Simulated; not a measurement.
# Charge state +1 of P_N in Be3N2 (P6_3/mmc)

One charge state (+1) of a substitutional impurity in Be3N2 (P6_3/mmc), run in a cell of 120 host atoms with 1 N taken out and 1 P put in.

Main program and level: unnamed code; plane-wave PAW DFT, PBEsol; relaxation and single points of a defect supercell at fixed charge in a uniform background.

### 1. The structure

The cell holds 120 atoms: 72 Be, 47 N and 1 P. Its edges and angles: a = 9.829 Å, b = 9.829 Å, c = 9.710 Å, α = 90.0°, β = 90.0°, γ = 120.0°. It derives from Be3N2 (space group P6_3/mmc). Nearest the centre at fractional (0.500, 0.500, 0.500): P112 at 0.00 Å, Be42 at 1.81 Å, Be70 at 1.81 Å, Be95 at 1.81 Å, Be94 at 1.81 Å, Be101 at 1.81 Å, Be6 at 1.81 Å, Be103 at 2.43 Å. The cell carries charge +1.

Known beforehand: the electronic dielectric constant, (4.54, 4.54, 5.47), and the static one, (11.71, 11.71, 32.82), from a response run on this crystal (DFPT, PBEsol) at that run's own cell.

The cell's shortest repeat is 9.7 Å.

The total moment is held at 1 μB.

### 2. Geometry, PBEsol

Random displacements of about 0.05 Å break the site symmetry at the start, so that the relaxation can reach a distorted minimum if there is one. Forces are taken at one point at (¼, ¼, ¼). The cell holds 1 electron fewer than the neutral one, with a uniform background that keeps it neutral on the whole. The electron count is odd, so at least one spin is unpaired; this run locks the moment at 1 μB.

qp1_M1.relax/input.yaml

```yaml
crystal:
  lattice:
    - [4.25594168, 2.45716908, 0.0]
    - [-4.25594168, 2.45716908, 0.0]
    - [0.0, 0.0, 9.71005664]
  atoms:
    - { symbol: Be, position: [0.0, 0.66666667, 0.07824696] }
    - { symbol: Be, position: [0.33333333, 0.33333333, 0.07824696] }
    - { symbol: Be, position: [0.66666667, 0.0, 0.07824696] }
    - { symbol: Be, position: [0.0, 0.33333333, 0.57824696] }
    - { symbol: Be, position: [0.33333333, 0.0, 0.57824696] }
    - { symbol: Be, position: [0.66666667, 0.66666667, 0.57824696] }
    - { symbol: Be, position: [0.0, 0.33333333, 0.92175304] }
    - { symbol: Be, position: [0.33333333, 0.0, 0.92175304] }
    - { symbol: Be, position: [0.66666667, 0.66666667, 0.92175304] }
    - { symbol: Be, position: [0.0, 0.66666667, 0.42175304] }
    - { symbol: Be, position: [0.33333333, 0.33333333, 0.42175304] }
    - { symbol: Be, position: [0.66666667, 0.0, 0.42175304] }
    - { symbol: Be, position: [0.0, 0.0, 0.25] }
    - { symbol: Be, position: [0.33333333, 0.66666667, 0.25] }
    - { symbol: Be, position: [0.66666667, 0.33333333, 0.25] }
    - { symbol: Be, position: [0.0, 0.0, 0.75] }
    - { symbol: Be, position: [0.33333333, 0.66666667, 0.75] }
    - { symbol: Be, position: [0.66666667, 0.33333333, 0.75] }
    - { symbol: "N", position: [0.0, 0.0, 0.0] }
    - { symbol: "N", position: [0.33333333, 0.66666667, 0.0] }
    - { symbol: "N", position: [0.66666667, 0.33333333, 0.0] }
    - { symbol: "N", position: [0.0, 0.0, 0.5] }
    - { symbol: "N", position: [0.33333333, 0.66666667, 0.5] }
    - { symbol: "N", position: [0.66666667, 0.33333333, 0.5] }
    - { symbol: "N", position: [0.0, 0.66666667, 0.25] }
    - { symbol: "N", position: [0.33333333, 0.33333333, 0.25] }
    - { symbol: "N", position: [0.66666667, 0.0, 0.25] }
    - { symbol: "N", position: [0.0, 0.33333333, 0.75] }
    - { symbol: "N", position: [0.33333333, 0.0, 0.75] }
    - { symbol: "N", position: [0.66666667, 0.66666667, 0.75] }
  supercell: [2, 2, 1]
  defects: [{ substitution: { at: 111, symbol: P } }]
total_charge: 1
basis:
  ecutwfc: 420
  xc_grid: 2
hamiltonian:
  xc: pbesol
kpoints:
  mp_grid: { grid: [1, 1, 1], shift: [0.25, 0.25, 0.25] }
magnetization:
  spin_polarized: true
  initial_magnetization: 1
  spin_locking: { lock_magnetization: hard }
scf:
  occupations: { method: fixed }
  max_iter: 100
output:
  forces: true
  charged_corrections:
    epsilon: [4.54, 4.54, 5.47]
    static_epsilon: [11.71, 11.71, 32.82]
relax:
  f_tol: 0.02
  max_steps: 80
  random_displacement: { amplitude: 0.05, seed: 2621 }
checkpoint:
  write: "../qp1_M1.relax.run"
  compress: false
  write_wavefunctions: true
  write_every: 100000
```

On the command line:

```
dft run input.yaml --threads 4 --pin off --max-ram 7536MiB --backend cpu --events-out ev --progress --plain --runs-dir out
```

Numbers of over 12 decimals in the logs are rounded to 6 here.

Output:

```text
[... repeated set-up lines and file paths are left out, and long positions are rounded to six places ...]
Engine: dft, aarch64-unknown-linux-gnu
Pseudopotentials: kind: paw
Pseudopotential: Be, paw, valence charge 2, recommended cutoff 420 eV (normal), Be.paw
Pseudopotential: N, paw, valence charge 5, recommended cutoff 420 eV (normal), N.paw
Pseudopotential: P, paw, valence charge 5, recommended cutoff 420 eV (normal), P.paw
Functional definition: PBEsol
  exchange = pbesol_x
  correlation = pbesol_c
Crystal: 120 atoms, lattice volume = 812.349 Å³
Basis set: ecut = 420 eV, 15933 PW (Γ), exchange–correlation on 144×144×144 points (8 copies of the dense FFT grid, shifted against one another)
Bands: 312, of which v1, the nominal top of the filled ones, is band 192 counted from 1 (191 counted from 0)
Symmetry: 1 space group operations
k-points: 1
Non-local potential: Be, projectors of the file, l = 0: 2, l = 1: 2, l = 2: 1
Non-local potential: N, projectors of the file, l = 0: 2, l = 1: 2, l = 2: 1
Non-local potential: P, projectors of the file, l = 0: 2, l = 1: 2, l = 2: 2
PAW form: soft (Blöchl's): semilocal exchange-correlation on the pseudo side does not see the compensation charge
PAW frozen core: Be, regenerated for the run's functional, and the local potential with it (the file was generated under x = pbe(κ = 0.804, μ = 0.219515), c = pbe(β = 0.066725))
PAW frozen core: N, regenerated for the run's functional, and the local potential with it (the file was generated under x = pbe(κ = 0.804, μ = 0.219515), c = pbe(β = 0.066725))
PAW frozen core: P, regenerated for the run's functional, and the local potential with it (the file was generated under x = pbe(κ = 0.804, μ = 0.219515), c = pbe(β = 0.066725))
PAW one-centre angular grid: Be, 110 points (default); XC on 64 Gauss nodes
PAW one-centre angular grid: N, 110 points (default); XC on 64 Gauss nodes
PAW one-centre angular grid: P, 110 points (default); XC on 64 Gauss nodes
Initial density: superposition of atomic densities (chi_scale 0.1, normalization cell, long waves kept (reshape's long-wave potential 0.32 eV rms))
Starting moments: Σ|m| = 1 μB on 120 of 120 sites
Initial wavefunctions: pseudopotential atomic-orbital guess
Functional: x = pbesol(κ = 0.804, μ = 0.123457), c = pbesol(β = 0.046)
SCF iter   1: F=—  HF=-25207.725531 eV  |F-HF|=—  |Δ(HF+E_count)|=         —  Δρ=6.00e-2 (↑6.00e-2 ↓5.93e-2)  dr2=1.38e2  dr2_m=4.66e-2  M=1.000 μB ∫|m|=1.001 μB  β_m=0.30  ethr=3.10e-3  ⟨swp⟩=6.0  Hψ=2312  notcnv=0  defer=236
preconditioner: auto → Resta (q_TF=auto, 2.407 Å⁻¹)  ε∞=3.5  [insulator: Δε(μ)=0.131 eV  Ē_g=16.277 eV  n_scr=198 (ndim 8)  ℏωp=25.5 eV  f_vac=0.000  ε∞_Penn≈3.5]
spin=Collinear: Resta preconditioning applied to the charge; magnetization (m = ρ↑ − ρ↓) channel mixes plain (no charge-response kernel on spin).
SCF iter   2: F=—  HF=-25175.901541 eV  |F-HF|=—  |Δ(HF+E_count)|=    3.18e1  Δρ=3.15e-2 (↑3.15e-2 ↓3.06e-2)  dr2=3.80e1  dr2_m=1.15e-2  M=1.000 μB ∫|m|=1.017 μB  β_m=0.45  ethr=3.10e-3  ⟨swp⟩=3.0  Hψ=1028  notcnv=0  defer=236
SCF iter   3: F=—  HF=-25165.672709 eV  |F-HF|=—  |Δ(HF+E_count)|=    1.02e1  Δρ=1.22e-2 (↑1.22e-2 ↓1.22e-2)  dr2=3.29e0  dr2_m=4.16e-3  M=1.000 μB ∫|m|=1.060 μB  β_m=0.66  ethr=3.10e-3  ⟨swp⟩=5.0  Hψ=1450  notcnv=0  defer=235
SCF iter   4: F=—  HF=-25165.275434 eV  |F-HF|=—  |Δ(HF+E_count)|=   3.97e-1  Δρ=4.72e-3 (↑3.72e-3 ↓4.72e-3)  dr2=7.22e-1  dr2_m=5.73e-3  M=1.000 μB ∫|m|=1.108 μB  β_m=0.58  ethr=8.58e-4  ⟨swp⟩=4.0  Hψ=815  notcnv=0  defer=237
SCF iter   5: F=—  HF=-25165.152778 eV  |F-HF|=—  |Δ(HF+E_count)|=   1.23e-1  Δρ=1.09e-3 (↑8.59e-4 ↓1.09e-3)  dr2=3.26e-2  dr2_m=6.71e-4  M=1.000 μB ∫|m|=1.112 μB  β_m=0.67  ethr=1.88e-4  ⟨swp⟩=2.5  Hψ=740  notcnv=0  defer=236
SCF iter   6: F=—  HF=-25165.157947 eV  |F-HF|=—  |Δ(HF+E_count)|=   5.17e-3  Δρ=8.04e-4 (↑4.57e-4 ↓8.04e-4)  dr2=2.06e-2  dr2_m=5.55e-4  M=1.000 μB ∫|m|=1.115 μB  β_m=0.61  ethr=8.51e-6  ⟨swp⟩=4.0  Hψ=696  notcnv=0  defer=237
SCF iter   7: F=—  HF=-25165.156585 eV  |F-HF|=—  |Δ(HF+E_count)|=   1.36e-3  Δρ=2.61e-4 (↑2.17e-4 ↓2.61e-4)  dr2=1.74e-3  dr2_m=4.04e-5  M=1.000 μB ∫|m|=1.116 μB  β_m=0.66  ethr=5.37e-6  ⟨swp⟩=2.0  Hψ=537  notcnv=0  defer=237
SCF iter   8: F=—  HF=-25165.156735 eV  |F-HF|=—  |Δ(HF+E_count)|=   1.50e-4  Δρ=8.56e-5 (↑7.67e-5 ↓8.56e-5)  dr2=1.87e-4  dr2_m=2.08e-6  M=1.000 μB ∫|m|=1.117 μB  β_m=0.63  ethr=4.55e-7  ⟨swp⟩=3.0  Hψ=950  notcnv=0  defer=237
SCF iter   9: F=—  HF=-25165.156744 eV  |F-HF|=—  |Δ(HF+E_count)|=   8.38e-6  Δρ=2.09e-5 (↑2.02e-5 ↓2.09e-5)  dr2=1.00e-5  dr2_m=1.66e-7  M=1.000 μB ∫|m|=1.117 μB  β_m=0.66  ethr=4.89e-8  ⟨swp⟩=2.0  Hψ=725  notcnv=0  defer=237
SCF iter  10: F=-25165.156746 eV  HF=-25165.156746 eV  |F-HF|=8.52e-8  |Δ(HF+E_count)|=   2.74e-6  Δρ=7.34e-6 (↑6.56e-6 ↓7.34e-6)  dr2=1.00e-6  dr2_m=2.46e-8  M=1.000 μB ∫|m|=1.117 μB  ethr=2.61e-9  ⟨swp⟩=3.0  Hψ=1199  notcnv=0
SCF 1 converged in 10 iterations: F = -25165.156746 eV  dr2 = 1.00e-6
  greatest PAW one-centre occupation: 0.832 electrons in one spin orbital (limit 2), on the P atom at site 111 (counted from 0), in its partial waves of l = 0
relax step   1: F+E_penalty+E_count = -25165.15674648 eV  Δ(F+E_penalty+E_count) = +0.000e0 eV  max|allowed force component| = 6.913e0 eV/Å  Δτ_max = 0.0000 Å  (10 SCF iters, dr2 threshold 1.00e-5 eV, accepted)
[... the SCF cycles and remarks between the steps are left out from here to the last step ...]
relax step   2: F+E_penalty+E_count = -25169.47405523 eV  Δ(F+E_penalty+E_count) = -4.317e0 eV  max|allowed force component| = 3.710e0 eV/Å  Δτ_max = 0.1127 Å  (8 SCF iters, dr2 threshold 1.00e-4 eV, accepted)
relax step   3: F+E_penalty+E_count = -25171.97748515 eV  Δ(F+E_penalty+E_count) = -2.503e0 eV  max|allowed force component| = 3.667e-1 eV/Å  Δτ_max = 0.1899 Å  (7 SCF iters, dr2 threshold 1.00e-4 eV, accepted)
relax step   4: F+E_penalty+E_count = -25171.92665245 eV  Δ(F+E_penalty+E_count) = +5.083e-2 eV  max|allowed force component| = 8.803e-1 eV/Å  Δτ_max = 0.1094 Å  (7 SCF iters, dr2 threshold 8.41e-6 eV, rejected (line search))
relax step   5: F+E_penalty+E_count = -25172.08018908 eV  Δ(F+E_penalty+E_count) = -1.027e-1 eV  max|allowed force component| = 1.560e-1 eV/Å  Δτ_max = 0.0547 Å  (9 SCF iters, accepted)
relax step   6: F+E_penalty+E_count = -25172.08822733 eV  Δ(F+E_penalty+E_count) = -8.038e-3 eV  max|allowed force component| = 2.000e-1 eV/Å  Δτ_max = 0.0301 Å  (6 SCF iters, dr2 threshold 1.52e-6 eV, accepted)
relax step   7: F+E_penalty+E_count = -25172.08423372 eV  Δ(F+E_penalty+E_count) = +3.994e-3 eV  max|allowed force component| = 2.008e-1 eV/Å  Δτ_max = 0.0374 Å  (6 SCF iters, dr2 threshold 7.24e-6 eV, rejected (line search))
SCF iter   1: F=—  HF=-25172.098838 eV  |F-HF|=—  |Δ(HF+E_count)|=         —  Δρ=5.78e-4 (↑4.50e-4 ↓5.78e-4)  dr2=8.77e-3  dr2_m=1.55e-4  M=1.000 μB ∫|m|=1.103 μB  β_m=0.30  ethr=2.41e-5  ⟨swp⟩=5.0  Hψ=1162  notcnv=0  defer=237
SCF iter   2: F=—  HF=-25172.097265 eV  |F-HF|=—  |Δ(HF+E_count)|=   1.57e-3  Δρ=3.35e-4 (↑2.85e-4 ↓3.35e-4)  dr2=2.86e-3  dr2_m=5.58e-5  M=1.000 μB ∫|m|=1.102 μB  β_m=0.48  ethr=2.29e-6  ⟨swp⟩=2.0  Hψ=642  notcnv=0  defer=234
SCF iter   3: F=—  HF=-25172.096469 eV  |F-HF|=—  |Δ(HF+E_count)|=   7.96e-4  Δρ=1.07e-4 (↑9.88e-5 ↓1.07e-4)  dr2=2.81e-4  dr2_m=5.86e-6  M=1.000 μB ∫|m|=1.102 μB  β_m=0.58  ethr=7.48e-7  ⟨swp⟩=2.0  Hψ=684  notcnv=0  defer=231
SCF iter   4: F=—  HF=-25172.096385 eV  |F-HF|=—  |Δ(HF+E_count)|=   8.34e-5  Δρ=1.74e-5 (↑1.74e-5 ↓1.73e-5)  dr2=6.88e-6  dr2_m=1.38e-7  M=1.000 μB ∫|m|=1.102 μB  β_m=0.70  ethr=7.34e-8  ⟨swp⟩=2.0  Hψ=768  notcnv=0  defer=229
SCF iter   5: F=—  HF=-25172.096318 eV  |F-HF|=—  |Δ(HF+E_count)|=   6.70e-5  Δρ=5.77e-6 (↑5.59e-6 ↓5.77e-6)  dr2=8.10e-7  dr2_m=1.09e-8  M=1.000 μB ∫|m|=1.102 μB  β_m=0.68  ethr=1.80e-9  ⟨swp⟩=2.0  Hψ=728  notcnv=0  defer=229
iter 6 did not close the SCF: its close was put off for a magnetic moment that had not settled (scf_convergence_deferred on its scf_iter line)
SCF iter   6: F=-25172.096318 eV  HF=-25172.096318 eV  |F-HF|=1.64e-8  |Δ(HF+E_count)|=   1.15e-7  Δρ=1.82e-6 (↑1.61e-6 ↓1.82e-6)  dr2=6.17e-8  dr2_m=2.01e-9  M=1.000 μB ∫|m|=1.102 μB  β_m=0.74  ethr=2.61e-11  ⟨swp⟩=3.5  Hψ=1399  notcnv=0
SCF iter   7: F=-25172.096318 eV  HF=-25172.096318 eV  |F-HF|=1.67e-9  |Δ(HF+E_count)|=  7.64e-10  Δρ=4.29e-7 (↑4.29e-7 ↓4.09e-7)  dr2=4.51e-9  dr2_m=1.60e-10  M=1.000 μB ∫|m|=1.102 μB  ethr=1.61e-11  ⟨swp⟩=1.0  Hψ=1361  notcnv=0
SCF 8 converged in 7 iterations: F = -25172.096318 eV  dr2 = 4.51e-9
relax step   8: F+E_penalty+E_count = -25172.09631835 eV  Δ(F+E_penalty+E_count) = -8.091e-3 eV  max|allowed force component| = 1.262e-2 eV/Å  Δτ_max = 0.0178 Å  (7 SCF iters, accepted)
NSCF: frozen V_eff on 1 k-points
the band table was solved once a step of the walk had ended and its energy, with any forces and stress, was formed, with the checks that follow a solve (3305 applications of the Hamiltonian). They found nothing against the state; [...]
SCF converged after 7 iterations
Stability checked in part: among states of this total moment the steps that led to this state did not find it unstable. No probe was made; neither looks for a lower state of another moment (fixed_total_moment; see scf.lower_state_search)
Magnetization: 1.0000 μB (192.0000 up, 191.0000 down)
Absolute magnetization: 1.1040 μB (∫|ρ↑−ρ↓|, with the PAW one-centre terms)
Spin contamination: 0.0008 ħ² per cell (⟨S²⟩ above its minimum at these occupations)
Per-site moments (μB) at R_I (Å): [(-1.0501151724608317e-5, 0.685427), (-4.947293251567282e-5, 0.686531), (-1.092179281756474e-5, 0.685435), [... 117 left out ...]
Free energy (F): -25172.096318 eV
Harris-Foulkes:  -25172.096318 eV  (|F-HF|=1.67e-9)
Internal energy: -25172.096318 eV  (E = F + TS)
E sigma→0 (E₀):  -25172.096318 eV
Fermi energy:    8.045695 (↑ 8.045695, ↓ 7.912921) eV
--- Per-component energies (eV) ---
  E_band       = 715.929958
  E_kinetic    = 7917.163286
  E_local      = -9582.766026  (includes V_loc(G=0)·N_el)
  E_nonlocal   = 2513.956459
  E_hartree    = 3057.441682
  E_xc         = -4335.620588
  E_vxc        = -5216.145955  (∫ρ·V_xc dr)
  E_paw        = -10453.755218  (= ΣΔE_a)
  E_vpaw       = -1031.165631  (= ΣTr[D̂ρ^β])
  E_aug_tail   = 0.004550  (compensation charges beyond the density's cutoff)
  E_ewald      = -14290.573460
  E_core_change = 2.052996  (= ΣΔE_core)
  E_smearing   = -0.000000  (= −TS)
  E_closure    = -0.000000  (closes the sum)
  E_deformation_potential = 18.851263  (in the stress; not in F)
  Σ components = -25172.096318   (vs F -25172.096318, Δ=0.00e0)
--- Forces (eV/Å), atoms counted from 1 ---
  atom   1  Be     0.00031167    -0.00270798    -0.00199039
  atom   2  Be    -0.00116092     0.00152325    -0.00231232
  [... 3 atoms left out ...]
  atom   6  Be     0.00026310    -0.00917563     0.00235345
  [... 35 atoms left out ...]
  atom  42  Be     0.00433206     0.00663004    -0.00140472
  [... 27 atoms left out ...]
  atom  70  Be    -0.00225592     0.00506786    -0.00130790
  [... 12 atoms left out ...]
  atom  83  N      0.00420539    -0.00226015    -0.00097314
  [... 10 atoms left out ...]
  atom  94  Be    -0.00110327    -0.00454403     0.00043582
  atom  95  Be    -0.00463745    -0.00681269     0.00221805
  [... 5 atoms left out ...]
  atom 101  Be     0.00108713     0.00525480    -0.00317224
  [... 1 atom left out ...]
  atom 103  Be    -0.00259106     0.00097055    -0.00059187
  [... 2 atoms left out ...]
  atom 106  Be     0.00111170    -0.00134516     0.00281984
  [... 5 atoms left out ...]
  atom 112  P     -0.00358481     0.00567254     0.00073808
  [... 8 atoms left out ...]
  max |Σ_I F_I| component: 7.92e-6 eV/Å
--- Charged-cell corrections in eV (Makov–Payne, q = +1.000 e, ε = [11.710, 11.710, 32.820]) ---
  F (periodic)     = -25172.096318  (uncorrected; the corrections below are reported, never added to it)
  E_corr1          = +0.124288  (monopole, q²α_M/2ε̄L, of the cell on which ε is isotropic)
  F Makov-Payne    = -25171.972030  (F + E_corr1; no measured alignment; for a localised charge, not one spread in a band: unchecked)
  no potential alignment in this run, which stands beside a crystal: run the host's input off dft write-host-input, and read the two finished runs by dft place-levels (neither reads a slab, a wire or a sheet, whose cell leaves a vacuum)
--- Band table (eV) ---
  k-point 0 ↑: bands = ["-8.1127", "-7.8587", "-7.8011", "-7.7543", [... 304 left out ...] "19.6184", "19.6450", "19.7058", "19.7101"]
  k-point 0 ↓: bands = ["-8.0999", "-7.8431", "-7.7888", "-7.7335", [... 304 left out ...] "19.6274", "19.6576", "19.7116", "19.7196"]
--- Relaxed structure (8 steps of the walk, 6 accepted, 0 SCFs on fresh bases) ---
  F+E_penalty+E_count = -25172.09631835 eV   max|allowed force component| = 1.262e-2 eV/Å
  atoms:
    - { symbol: Be, position: [-0.001739, 0.333425, 0.077613] }
    - { symbol: Be, position: [0.165176, 0.165332, 0.075937] }
    [... 3 atoms left out ...]
    - { symbol: Be, position: [0.308042, 0.308166, 0.584573] }
    [... 35 atoms left out ...]
    - { symbol: Be, position: [0.302473, 0.495145, 0.414048] }
    [... 27 atoms left out ...]
    - { symbol: Be, position: [0.495053, 0.302947, 0.413983] }
    [... 12 atoms left out ...]
    - { symbol: N, position: [0.668337, 0.331862, 0.500199] }
    [... 10 atoms left out ...]
    - { symbol: Be, position: [0.505096, 0.697630, 0.586317] }
    - { symbol: Be, position: [0.697281, 0.505107, 0.586356] }
    [... 5 atoms left out ...]
    - { symbol: Be, position: [0.691933, 0.692061, 0.415865] }
    [... 1 atom left out ...]
    - { symbol: Be, position: [0.501149, 0.501356, 0.269103] }
    [... 2 atoms left out ...]
    - { symbol: Be, position: [0.498740, 0.499025, 0.731193] }
    [... 5 atoms left out ...]
    - { symbol: P, position: [0.499894, 0.500147, 0.500180] }
    [... 8 atoms left out ...]
```

Elapsed: 3.9 min, on 4 threads of Arm Neoverse V1, shared host; peak memory 3 GiB.

The steps of the relaxation:

| step | energy less that of the first step (eV) | largest force component (eV/Å) |
| --- | --- | --- |
| 1 | 0.0000 | 6.9126 |
| 2 | -4.3173 | 3.7101 |
| 3 | -6.8207 | 0.3667 |
| 4 | -6.7699 | 0.8803 |
| 5 | -6.9234 | 0.1560 |
| 6 | -6.9315 | 0.2000 |
| 7 | -6.9275 | 0.2008 |
| 8 | -6.9396 | 0.0126 |

Relaxation steps 4, 7 were tried and not accepted.

The atoms that moved most (Å, from the sites as typed, ahead of the random displacement, the mean shift of all atoms taken out):

| atom | dx | dy | dz | length |
| --- | --- | --- | --- | --- |
| Be42 | -0.219 | -0.176 | -0.077 | 0.291 |
| Be95 | 0.219 | 0.175 | 0.077 | 0.291 |
| Be94 | -0.218 | 0.176 | 0.077 | 0.291 |
| Be70 | 0.219 | -0.174 | -0.077 | 0.290 |
| Be6 | 0.001 | -0.249 | 0.060 | 0.256 |
| Be101 | 0.001 | 0.248 | -0.059 | 0.255 |
| Be106 | 0.000 | -0.012 | -0.184 | 0.185 |
| Be103 | 0.001 | 0.011 | 0.184 | 0.184 |

The largest force component ends at 0.0126 eV/Å, within the tolerance of 0.02 eV/Å. The energy fell by 6.94 eV, counted from the randomly displaced start.

Neighbours of P112 at the end:

| atom | distance (Å) |
| --- | --- |
| Be6 | 2.057 |
| Be101 | 2.057 |
| Be70 | 2.090 |
| Be94 | 2.091 |
| Be42 | 2.091 |
| Be95 | 2.091 |
| Be106 | 2.243 |
| Be103 | 2.244 |

(Part 1 of 3 ends here.)

[Logs are printed without paths, hosts, clocks, repeated set-up lines and the standing remarks that a program may print on its own settings, such as how far it seeks lower states.]

[Hosts, paths, dates, database ids (printed as entryN), source tags and the programs' standing remarks are cut or masked in the printed files.]

[A defect's name tells the site on which it was built; relaxed atoms can leave that site.]

[For some hosts the program warned that the k-mesh of the response run may be too coarse for force constants and the static dielectric constant; such warnings are not shown here.]
